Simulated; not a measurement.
## GaAs (F-43m): optical mode 2 T2, singlet against strain, fitted and tested on a withheld row

System: GaAs (F-43m), 1 Ga and 1 As in the cell. From the study “GaAs (F-43m) under uniaxial strain along [001]”.

Method: DFT PBE, scalar-relativistic, plane waves, PAW; PAW set soft_1. Settings shared by all rows: cutoff 420 eV, 12×12×12 k-mesh, Gaussian occupations, smearing width 0.02 eV. At strain (%) 2, 3 and 4 the gap on the mesh is under 0.05 eV, where mesh and smearing no longer suit, so these members are left out. These are harmonic frequencies at zero temperature: anharmonic shifts, linewidths and thermal expansion are left out. Only the zone centre was solved, so an instability at another wavevector cannot show here.

Optical modes are counted from below at rest and tracked from member to member by their patterns, and modes that stay within 0.3 cm⁻¹ of each other stand once; labels, where given, are those at rest; members with a gap under 0.05 eV are left out; the edges not held and the atoms are relaxed in each cell; all runs use 12×12×12 k points and Gaussian smearing of 0.02 eV.

Results; the value marked ? is withheld:

| strain (%) | optical mode 2 T2, singlet (cm⁻¹) |
| --- | --- |
| -4 | 254.90 |
| -3 | 254.47 |
| -2 | 253.82 |
| -1 | 252.96 |
| 0 | 251.90 |
| 1 | ? |

Choose a law, fit it, and give the withheld optical mode 2 T2, singlet (strain = 1 %).

**Law.** A mode that keeps its pattern shifts smoothly with strain, linearly at first; a parabola holds the slope and its change. In symbols, ω = c0 + c1 x + c2 x², x in %, with optical mode 2 T2, singlet in cm⁻¹.

**Fit.** Least squares on 5 rows gives c0 = 251.898, c1 = -1.171 and c2 = -0.105.

| strain (%) | computed | fit | computed − fit |
| --- | --- | --- | --- |
| -4 | 254.90 | 254.902 | -0.002 |
| -3 | 254.47 | 254.466 | 0.004 |
| -2 | 253.82 | 253.820 | 0.000 |
| -1 | 252.96 | 252.964 | -0.004 |
| 0 | 251.90 | 251.898 | 0.002 |

At zero strain the mode shifts by -1.17 cm⁻¹, or -0.465 %, for each percent of strain.

**Prediction.** At strain = 1 % the law predicts 250.622 cm⁻¹. The computed value is 250.62 cm⁻¹, within one unit of its last digit of the prediction. The row lies beyond the fitted rows, so this is an extrapolation. The miss is of the size of the rounding of the printed values.

Wall times in the study that this comes from, which may hold more runs than are used here (PBE, GaAs, 2 atoms, k-mesh 12×12×12, cutoff 420 eV), all on 4 threads of Arm Neoverse V2, shared host:

| run | runs | wall time |
| --- | --- | --- |
| cell relaxation | 7 | 3.1 to 13 s each |
| DFPT phonons | 6 | 11 to 30 s each |

[Hosts, paths, dates, database ids (printed as entryN), source tags and the programs' standing remarks are cut or masked in the printed files.]
